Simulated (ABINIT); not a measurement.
# Sr2GaSbO6 (I4/m): G0W0 with ABINIT, start to end, part 2 of 3

Aim: the G0W0 gap of Sr2GaSbO6 (I4/m) on LDA, step by step.

ABINIT 10.8.3; LDA and many-body steps on it, plane waves. Known limits of the many-body steps: not at the basis limit; no spin-orbit coupling; coarse k mesh.

So far. Step 2 (Ground state): The gap is indirect, with the least direct gap 0.003 eV higher.

## 3. Bands along the symmetry lines

Level of this step: DFT, LDA, plane waves, norm-conserving pseudopotentials (ABINIT).

The cheap functional maps the bands first; the places of the edges decide which points the dearer methods must see.

Input file run.abi:

```
acell 3*1.0 Angstrom
rprim 
  -2.797294000000 2.797294000000 4.052986000000
  2.797294000000 -2.797294000000 4.052986000000
  2.797294000000 2.797294000000 -4.052986000000
ntypat 4
znucl 38 31 51 8
natom 10
typat 1 1 2 3 4 4 4 4 4 4
xred 
  0.750000000000 0.250000000000 0.500000000000
  0.250000000000 0.750000000000 0.500000000000
  0.000000000000 0.000000000000 0.000000000000
  0.500000000000 0.500000000000 0.000000000000
  0.791948000000 0.708613000000 0.500561000000
  0.291387000000 0.791948000000 0.083333333333
  0.708613000000 0.208052000000 0.916666666667
  0.208052000000 0.291387000000 0.499439000000
  0.747908000000 0.747908000000 0.000000000000
  0.252092000000 0.252092000000 0.000000000000
pp_dirpath "pseudos"
pseudos "Sr.upf, Ga.upf, Sb.upf, O.upf"
ecut 45
iscf -2
irdden 1
kptopt 0
nkpt 40
kpt 
  0.00000000 0.00000000 0.00000000
  0.00000000 0.00000000 0.12500000
  0.00000000 0.00000000 0.25000000
  0.00000000 0.00000000 0.37500000
  0.00000000 0.00000000 0.50000000
  0.06250000 0.06250000 0.43750000
  0.12500000 0.12500000 0.37500000
  0.18750000 0.18750000 0.31250000
  0.25000000 0.25000000 0.25000000
  0.18750000 0.31250000 0.18750000
  0.12500000 0.37500000 0.12500000
  0.06250000 0.43750000 0.06250000
  0.00000000 0.50000000 0.00000000
  0.00000000 0.37500000 0.00000000
  0.00000000 0.25000000 0.00000000
  0.00000000 0.12500000 0.00000000
  0.00000000 0.00000000 0.00000000
  0.12500000 0.12500000 -0.12500000
  0.25000000 0.25000000 -0.25000000
  0.37500000 0.37500000 -0.37500000
  0.50000000 0.50000000 -0.50000000
  0.46727187 0.53272813 -0.46727187
  0.43454373 0.56545627 -0.43454373
  0.40181559 0.59818441 -0.40181559
  0.36908746 0.63091254 -0.36908746
  -0.36908746 0.36908746 0.36908746
  -0.27681559 0.27681559 0.27681559
  -0.18454373 0.18454373 0.18454373
  -0.09227187 0.09227187 0.09227187
  0.00000000 0.00000000 0.00000000
  0.00000000 0.00000000 0.50000000
  -0.05954373 0.05954373 0.50000000
  -0.11908746 0.11908746 0.50000000
  -0.17863119 0.17863119 0.50000000
  -0.23817492 0.23817492 0.50000000
  0.50000000 0.50000000 -0.23817492
  0.50000000 0.50000000 -0.30363119
  0.50000000 0.50000000 -0.36908746
  0.50000000 0.50000000 -0.43454373
  0.50000000 0.50000000 -0.50000000
istwfk *1
nband 57
nbdbuf 2
tolwfr 1e-08
nstep 40
prtwf 0
prtvol 0
indata_prefix "in"
outdata_prefix "out"
tmpdata_prefix "tmp"
```

Started as:

```sh
$ OMP_NUM_THREADS=1 mpirun -n 8 abinit run.abi > log
```

Numbers of over 12 decimals in the logs are rounded to 6 here.

The program printed:

```text
.Version 10.8.3 of ABINIT. v10.8.2 released Aug 2026.

 Symmetries : space group I4/m (# 87); Bravais tI (body-center tetrag.)
[... echo of the input left out ...]
== DATASET  1 ==================================================================
-   mpi_nproc: 8, omp_nthreads: 1 (-1 if OMP is not activated)

--- !DatasetInfo
iteration_state: {dtset: 1, }
dimensions: {natom: 10, nkpt: 40, mband: 57, nsppol: 1, nspinor: 1, nspden: 1, mpw: 12386, }
cutoff_energies: {ecut:  45.0, pawecutdg:  -1.0, }
electrons: {nelect:   1.00000000E+02, charge:   0.00000000E+00, occopt:   1.00000000E+00, tsmear:   1.00000000E-02, }

 Real(R)+Recip(G) space primitive vectors, cartesian coordinates (Bohr,Bohr^-1):
 R(1)= -5.2861196  5.2861196  7.6590335  G(1)=  0.0000000  0.0945873  0.0652824
 R(2)=  5.2861196 -5.2861196  7.6590335  G(2)=  0.0945873  0.0000000  0.0652824
 R(3)=  5.2861196  5.2861196 -7.6590335  G(3)=  0.0945873  0.0945873  0.0000000
 Unit cell volume ucvol=  8.5606733E+02 bohr^3
 Angles (23,13,12)=  1.20804580E+02  1.20804580E+02  8.86119861E+01 degrees

 getcut: wavevector=  0.0000  0.0000  0.0000  ngfft=  72  72  72
         ecut(hartree)=     45.000   => boxcut(ratio)=   2.22822

 getcut : COMMENT -
  Note that boxcut > 2.2 ; recall that boxcut=Gcut(box)/Gcut(sphere) = 2
  is sufficient for exact treatment of convolution.
  Such a large boxcut is a waste : you could raise ecut
  e.g. ecut=   55.855832 Hartrees makes boxcut=2

--- Pseudopotential description ------------------------------------------------
- Sr Generated using ONCVPSP code by D. R. Hamann
- 38.00000  10.00000  180309                  znucl, zion, pspdat
12 -1012 2 -1 1812                            pspcod,pspxc,lmax,lloc,mmax
     nproj     2     2     2
  pspatm : epsatm=   12.22067766
         --- l  ekb(1:nproj) -->
             0   10.067142    1.054393
             1    7.520551    1.675795
             2    4.085003    0.971115
 pspatm: atomic psp has been read  and splines computed

- Ga Generated using ONCVPSP code by D. R. Hamann
- 31.00000  21.00000  180309                  znucl, zion, pspdat
12 -1012 2 -1 1858                            pspcod,pspxc,lmax,lloc,mmax
     nproj     2     2     2
  pspatm : epsatm=   21.89818218
         --- l  ekb(1:nproj) -->
[...]
pspatm: atomic psp has been read  and splines computed

- Sb Generated using ONCVPSP code by D. R. Hamann
- 51.00000  23.00000  180309                  znucl, zion, pspdat
12 -1012 2 -1 1416                            pspcod,pspxc,lmax,lloc,mmax
     nproj     2     2     2
  pspatm : epsatm=   28.31692806
         --- l  ekb(1:nproj) -->
[...]
pspatm: atomic psp has been read  and splines computed

- O Generated using ONCVPSP code by D. R. Hamann
-  8.00000   6.00000  201201                  znucl, zion, pspdat
12 -1012 2 -1 926                             pspcod,pspxc,lmax,lloc,mmax
[...]
1.9873E-01  2.2752E-01  3.9279E-01  4.8055E-01  4.8389E-01  4.8965E-01
[...]
--- !ResultsGS
iteration_state: {dtset: 1, }
comment   : Summary of ground state results
lattice_vectors:
- [ -5.2861196,   5.2861196,   7.6590335, ]
- [  5.2861196,  -5.2861196,   7.6590335, ]
- [  5.2861196,   5.2861196,  -7.6590335, ]
lattice_lengths: [  10.70266,   10.70266,   10.70266, ]
lattice_angles: [120.805, 120.805,  88.612, ] # degrees, (23, 13, 12)
lattice_volume:   8.5606733E+02
convergence: {deltae:  0.000E+00, res2:  0.000E+00, residm:  9.976E-09, diffor:  0.000E+00, }
etotal    :  -6.68812775E+02
entropy   :   0.00000000E+00
fermie    :   2.28981979E-01
cartesian_stress_tensor: null
pressure_GPa: null
xred      :
- [  7.5000E-01,   2.5000E-01,   5.0000E-01, Sr]
- [  2.5000E-01,   7.5000E-01,   5.0000E-01, Sr]
- [  0.0000E+00,   0.0000E+00,   0.0000E+00, Ga]
- [  5.0000E-01,   5.0000E-01,   0.0000E+00, Sb]
- [  7.9195E-01,   7.0861E-01,   5.0056E-01,  O]
- [  2.9139E-01,   7.9195E-01,   8.3334E-02,  O]
- [  7.0861E-01,   2.0805E-01,   9.1667E-01,  O]
- [  2.0805E-01,   2.9139E-01,   4.9944E-01,  O]
- [  7.4791E-01,   7.4791E-01,   0.0000E+00,  O]
- [  2.5209E-01,   2.5209E-01,   0.0000E+00,  O]
cartesian_forces: null
force_length_stats: {min: null, max: null, mean: null, }

 Integrated electronic density in atomic spheres:
 ------------------------------------------------
 Atom  Sphere_radius  Integrated_density
[...]
================================================================================

 ----iterations are completed or convergence reached----

 Mean square residual over all n,k,spin=   52.884E-10; max=  99.755E-10
 reduced coordinates (array xred) for   10 atoms
[...]
0.747908000000      0.747908000000      0.000000000000
       0.252092000000      0.252092000000      0.000000000000

 cartesian coordinates (angstrom) at end:
    1      0.000000     2.797294     2.026493
    2      2.797294    -0.000000     2.026493
    3      0.000000     0.000000     0.000000
[...]
9     -0.000000     0.000000     6.062521
   10     -0.000000     0.000000     2.043451
 length scales=  1.889726125908  1.889726125908  1.889726125908 bohr
              =  1.000000000000  1.000000000000  1.000000000000 angstroms
 prteigrs : about to open file out_EIG
 Eigenvalues (hartree) for nkpt=  40  k points:
 kpt#   1, nband= 57, wtk=  1.00000, kpt=  0.0000  0.0000  0.0000 (reduced coord)
[...]
kpt#   2, nband= 57, wtk=  1.00000, kpt=  0.0000  0.0000  0.1250 (reduced coord)
[...]
kpt#   3, nband= 57, wtk=  1.00000, kpt=  0.0000  0.0000  0.2500 (reduced coord)
[...]
kpt#  39, nband= 57, wtk=  1.00000, kpt=  0.5000  0.5000 -0.4345 (reduced coord)
[...]
0.53020
 kpt#  40, nband= 57, wtk=  1.00000, kpt=  0.5000  0.5000 -0.5000 (reduced coord)
[...]
0.16144    0.17130    0.17130    0.17138    0.18734    0.18734    0.18936    0.19873
   0.19873    0.22752    0.39279    0.48055    0.48389    0.48965    0.52746    0.52764
   0.52805

== END DATASET(S) ==============================================================
================================================================================

 -outvars: echo values of variables after computation  --------
            nband          57
             nkpt          40
          spgroup          87
 [... the other variables as echoed above ...]

 Calculation completed.
```

It took 4 min on 8 MPI ranks of Intel Xeon Platinum 8375C at 2.90GHz (Ice Lake), shared host; peak memory 1.3 GiB; 32 min of CPU time.

This step gave:

| Property | Result |
| --- | --- |
| gap | 1.184 eV |
| k of the valence top | 0, 0, 0.125 |
| k of the conduction bottom | 0, 0, 0 |
| least direct gap | 1.187 eV |

The gap is 1.184 eV, as in the run before at this level.

Electronic bands along the path, in eV, zero at the top of the highest filled band:

| point | band 47 | band 48 | band 49 | band 50 | band 51 | band 52 | band 53 | band 54 |
| --- | --- | --- | --- | --- | --- | --- | --- | --- |
| Γ | -0.60 | -0.60 | 0.00 | 0.00 | 1.18 | 5.42 | 5.67 | 5.79 |
| halfway | -0.77 | -0.62 | -0.58 | 0.00 | 2.56 | 6.24 | 6.48 | 6.52 |
| X | -1.10 | -1.07 | -0.85 | -0.02 | 4.28 | 7.10 | 7.15 | 7.37 |
| halfway | -1.08 | -0.90 | -0.88 | -0.15 | 4.39 | 6.36 | 7.29 | 7.76 |
| P | -1.06 | -0.91 | -0.48 | -0.48 | 4.53 | 5.91 | 7.57 | 7.57 |
| halfway | -0.87 | -0.83 | -0.43 | -0.40 | 4.12 | 5.27 | 7.32 | 7.39 |
| N | -0.59 | -0.56 | -0.49 | -0.39 | 3.74 | 4.76 | 7.07 | 7.18 |
| halfway | -0.62 | -0.52 | -0.29 | -0.18 | 2.24 | 5.72 | 6.03 | 6.50 |
| Γ | -0.60 | -0.60 | 0.00 | 0.00 | 1.18 | 5.42 | 5.67 | 5.79 |
| halfway | -0.76 | -0.49 | -0.49 | -0.30 | 2.69 | 6.08 | 6.36 | 6.52 |
| M | -1.08 | -0.82 | -0.82 | -0.04 | 4.46 | 6.85 | 6.94 | 7.09 |
| halfway | -0.98 | -0.89 | -0.81 | -0.09 | 4.51 | 6.62 | 6.92 | 7.03 |
| S | -1.01 | -0.76 | -0.72 | -0.21 | 4.54 | 5.90 | 7.15 | 7.19 |
| jump to S0 | -1.01 | -0.76 | -0.72 | -0.21 | 4.54 | 5.90 | 7.15 | 7.19 |
| halfway | -0.60 | -0.51 | -0.47 | -0.16 | 2.60 | 5.98 | 6.46 | 6.52 |
| Γ | -0.60 | -0.60 | 0.00 | 0.00 | 1.18 | 5.42 | 5.67 | 5.79 |
| jump to X | -1.10 | -1.07 | -0.85 | -0.02 | 4.28 | 7.10 | 7.15 | 7.37 |
| halfway | -1.08 | -1.04 | -0.81 | -0.12 | 4.39 | 6.42 | 7.45 | 7.47 |
| R | -1.02 | -0.96 | -0.48 | -0.40 | 4.60 | 5.97 | 7.34 | 7.55 |
| jump to G | -1.02 | -0.96 | -0.48 | -0.40 | 4.60 | 5.97 | 7.34 | 7.55 |
| halfway | -0.89 | -0.87 | -0.82 | -0.16 | 4.55 | 6.40 | 6.99 | 7.15 |
| M | -1.08 | -0.82 | -0.82 | -0.04 | 4.46 | 6.85 | 6.94 | 7.09 |

## 4. Empty states on the mesh, 2×2×2 mesh, 146 bands

The sums over transitions need many empty states on a uniform mesh; this step solves for them.

Input file run.abi:

```
acell 3*1.0 Angstrom
rprim 
  -2.797294000000 2.797294000000 4.052986000000
  2.797294000000 -2.797294000000 4.052986000000
  2.797294000000 2.797294000000 -4.052986000000
ntypat 4
znucl 38 31 51 8
natom 10
typat 1 1 2 3 4 4 4 4 4 4
xred 
  0.750000000000 0.250000000000 0.500000000000
  0.250000000000 0.750000000000 0.500000000000
  0.000000000000 0.000000000000 0.000000000000
  0.500000000000 0.500000000000 0.000000000000
  0.791948000000 0.708613000000 0.500561000000
  0.291387000000 0.791948000000 0.083333333333
  0.708613000000 0.208052000000 0.916666666667
  0.208052000000 0.291387000000 0.499439000000
  0.747908000000 0.747908000000 0.000000000000
  0.252092000000 0.252092000000 0.000000000000
pp_dirpath "pseudos"
pseudos "Sr.upf, Ga.upf, Sb.upf, O.upf"
ecut 45
ngkpt 2 2 2
nshiftk 1
shiftk 0 0 0
kptopt 1
chksymbreak 0
iscf -2
irdden 1
istwfk *1
nband 146
nbdbuf 12
tolwfr 1e-09
nstep 60
prtvol 0
indata_prefix "in"
outdata_prefix "out"
tmpdata_prefix "tmp"
```

Started as:

```sh
$ OMP_NUM_THREADS=2 mpirun -n 4 abinit run.abi > log
```

The program printed:

```text
.Version 10.8.3 of ABINIT. v10.8.2 released Aug 2026.

 Symmetries : space group I4/m (# 87); Bravais tI (body-center tetrag.)
[... echo of the input left out ...]
== DATASET  1 ==================================================================
-   mpi_nproc: 4, omp_nthreads: 2 (-1 if OMP is not activated)

--- !DatasetInfo
iteration_state: {dtset: 1, }
dimensions: {natom: 10, nkpt: 4, mband: 146, nsppol: 1, nspinor: 1, nspden: 1, mpw: 12386, }
cutoff_energies: {ecut:  45.0, pawecutdg:  -1.0, }
electrons: {nelect:   1.00000000E+02, charge:   0.00000000E+00, occopt:   1.00000000E+00, tsmear:   1.00000000E-02, }

 Real(R)+Recip(G) space primitive vectors, cartesian coordinates (Bohr,Bohr^-1):
 R(1)= -5.2861196  5.2861196  7.6590335  G(1)=  0.0000000  0.0945873  0.0652824
 R(2)=  5.2861196 -5.2861196  7.6590335  G(2)=  0.0945873  0.0000000  0.0652824
 R(3)=  5.2861196  5.2861196 -7.6590335  G(3)=  0.0945873  0.0945873  0.0000000
 Unit cell volume ucvol=  8.5606733E+02 bohr^3
 Angles (23,13,12)=  1.20804580E+02  1.20804580E+02  8.86119861E+01 degrees

 getcut: wavevector=  0.0000  0.0000  0.0000  ngfft=  72  72  72
         ecut(hartree)=     45.000   => boxcut(ratio)=   2.22822

 getcut : COMMENT -
  Note that boxcut > 2.2 ; recall that boxcut=Gcut(box)/Gcut(sphere) = 2
  is sufficient for exact treatment of convolution.
  Such a large boxcut is a waste : you could raise ecut
  e.g. ecut=   55.855832 Hartrees makes boxcut=2

--- Pseudopotential description ------------------------------------------------
- Sr Generated using ONCVPSP code by D. R. Hamann
- 38.00000  10.00000  180309                  znucl, zion, pspdat
12 -1012 2 -1 1812                            pspcod,pspxc,lmax,lloc,mmax
     nproj     2     2     2
  pspatm : epsatm=   12.22067766
         --- l  ekb(1:nproj) -->
             0   10.067142    1.054393
             1    7.520551    1.675795
             2    4.085003    0.971115
 pspatm: atomic psp has been read  and splines computed

- Ga Generated using ONCVPSP code by D. R. Hamann
- 31.00000  21.00000  180309                  znucl, zion, pspdat
12 -1012 2 -1 1858                            pspcod,pspxc,lmax,lloc,mmax
     nproj     2     2     2
  pspatm : epsatm=   21.89818218
         --- l  ekb(1:nproj) -->
[...]
pspatm: atomic psp has been read  and splines computed

- Sb Generated using ONCVPSP code by D. R. Hamann
- 51.00000  23.00000  180309                  znucl, zion, pspdat
12 -1012 2 -1 1416                            pspcod,pspxc,lmax,lloc,mmax
     nproj     2     2     2
  pspatm : epsatm=   28.31692806
         --- l  ekb(1:nproj) -->
[...]
pspatm: atomic psp has been read  and splines computed

- O Generated using ONCVPSP code by D. R. Hamann
-  8.00000   6.00000  201201                  znucl, zion, pspdat
12 -1012 2 -1 926                             pspcod,pspxc,lmax,lloc,mmax
[...]
1.26E-04  2.61E-04
 -5.0312E+00 -4.9627E+00 -3.3085E+00 -3.3085E+00 -3.3085E+00 -3.1678E+00
 -3.1670E+00 -3.1670E+00 -9.5282E-01 -9.5088E-01 -8.1721E-01 -8.1708E-01
 -8.1023E-01 -8.1023E-01 -8.1019E-01 -4.3610E-01 -3.7543E-01 -3.7543E-01
[...]
1.6373E+00  1.6485E+00  1.6486E+00  1.7023E+00  1.7245E+00  1.7245E+00
  1.7330E+00  1.7372E+00  1.7421E+00  1.7488E+00  1.7488E+00  1.7703E+00
  1.7973E+00  1.8013E+00
 prteigrs : prtvol=0 or 1, do not print more k-points.

--- !ResultsGS
iteration_state: {dtset: 1, }
comment   : Summary of ground state results
lattice_vectors:
- [ -5.2861196,   5.2861196,   7.6590335, ]
- [  5.2861196,  -5.2861196,   7.6590335, ]
- [  5.2861196,   5.2861196,  -7.6590335, ]
lattice_lengths: [  10.70266,   10.70266,   10.70266, ]
lattice_angles: [120.805, 120.805,  88.612, ] # degrees, (23, 13, 12)
lattice_volume:   8.5606733E+02
convergence: {deltae:  0.000E+00, res2:  0.000E+00, residm:  9.988E-10, diffor:  0.000E+00, }
etotal    :  -6.68812775E+02
entropy   :   0.00000000E+00
fermie    :   2.28981979E-01
cartesian_stress_tensor: null
pressure_GPa: null
xred      :
- [  7.5000E-01,   2.5000E-01,   5.0000E-01, Sr]
- [  2.5000E-01,   7.5000E-01,   5.0000E-01, Sr]
- [  0.0000E+00,   0.0000E+00,   0.0000E+00, Ga]
- [  5.0000E-01,   5.0000E-01,   0.0000E+00, Sb]
- [  7.9195E-01,   7.0861E-01,   5.0056E-01,  O]
- [  2.9139E-01,   7.9195E-01,   8.3334E-02,  O]
- [  7.0861E-01,   2.0805E-01,   9.1667E-01,  O]
- [  2.0805E-01,   2.9139E-01,   4.9944E-01,  O]
- [  7.4791E-01,   7.4791E-01,   0.0000E+00,  O]
- [  2.5209E-01,   2.5209E-01,   0.0000E+00,  O]
cartesian_forces: null
force_length_stats: {min: null, max: null, mean: null, }

 Integrated electronic density in atomic spheres:
 ------------------------------------------------
 Atom  Sphere_radius  Integrated_density
[...]
================================================================================

 ----iterations are completed or convergence reached----

 Mean square residual over all n,k,spin=   45.066E-11; max=  99.883E-11
 reduced coordinates (array xred) for   10 atoms
[...]
0.747908000000      0.747908000000      0.000000000000
       0.252092000000      0.252092000000      0.000000000000

 cartesian coordinates (angstrom) at end:
    1      0.000000     2.797294     2.026493
    2      2.797294    -0.000000     2.026493
    3      0.000000     0.000000     0.000000
[...]
9     -0.000000     0.000000     6.062521
   10     -0.000000     0.000000     2.043451
 length scales=  1.889726125908  1.889726125908  1.889726125908 bohr
              =  1.000000000000  1.000000000000  1.000000000000 angstroms
 prteigrs : about to open file out_EIG
 Eigenvalues (hartree) for nkpt=   4  k points:
 kpt#   1, nband=146, wtk=  0.12500, kpt=  0.0000  0.0000  0.0000 (reduced coord)
[...]
1.57170    1.57568    1.62639    1.63733    1.63733    1.64847    1.64858    1.70231
   1.72445    1.72445    1.73300    1.73723    1.74205    1.74877    1.74878    1.77031
   1.79732    1.80126
 prteigrs : prtvol=0 or 1, do not print more k-points.

== END DATASET(S) ==============================================================
================================================================================

 -outvars: echo values of variables after computation  --------
            nband         146
             nkpt           4
          spgroup          87
 [... the other variables as echoed above ...]

 Calculation completed.
```

Elapsed: 85 s, on 4 MPI ranks; peak memory 0.64 GiB; 7.5 min of CPU time.

This step gave:

```
gap                                                           : 1.187 eV
k of the valence top                                          : 0, 0, 0
k of the conduction bottom                                    : 0, 0, 0
least direct gap                                              : 1.187 eV
k points computed                                             : 4
lowest point of the top converged band, above the valence top : 37.22 eV
```

On this mesh the gap is 1.187 eV.

(Part 2 of 3 ends here.)

[Paths, hosts, dates, memory and timing lines, banners, echoed tables and standing remarks are left out of the program output.]

[Logs are printed without paths, hosts, clocks, repeated set-up lines and the standing remarks that a program may print on its own settings, such as how far it seeks lower states.]

[Runs of the session that timed out or met a known fault of the program may be left out.]

[Hosts, paths, dates, database ids (printed as entryN), source tags and the programs' standing remarks are cut or masked in the printed files.]

[G0W0 gaps are taken among the corrected bands and points alone; a level outside them can change the order at an edge.]

[Where the unnamed code stands beside ABINIT at settings called matched, ABINIT's density can come from a denser mesh and the files from another edition; pairs whose starting gaps differed by over 0.03 eV were left out, so agreement reads better than it is.]
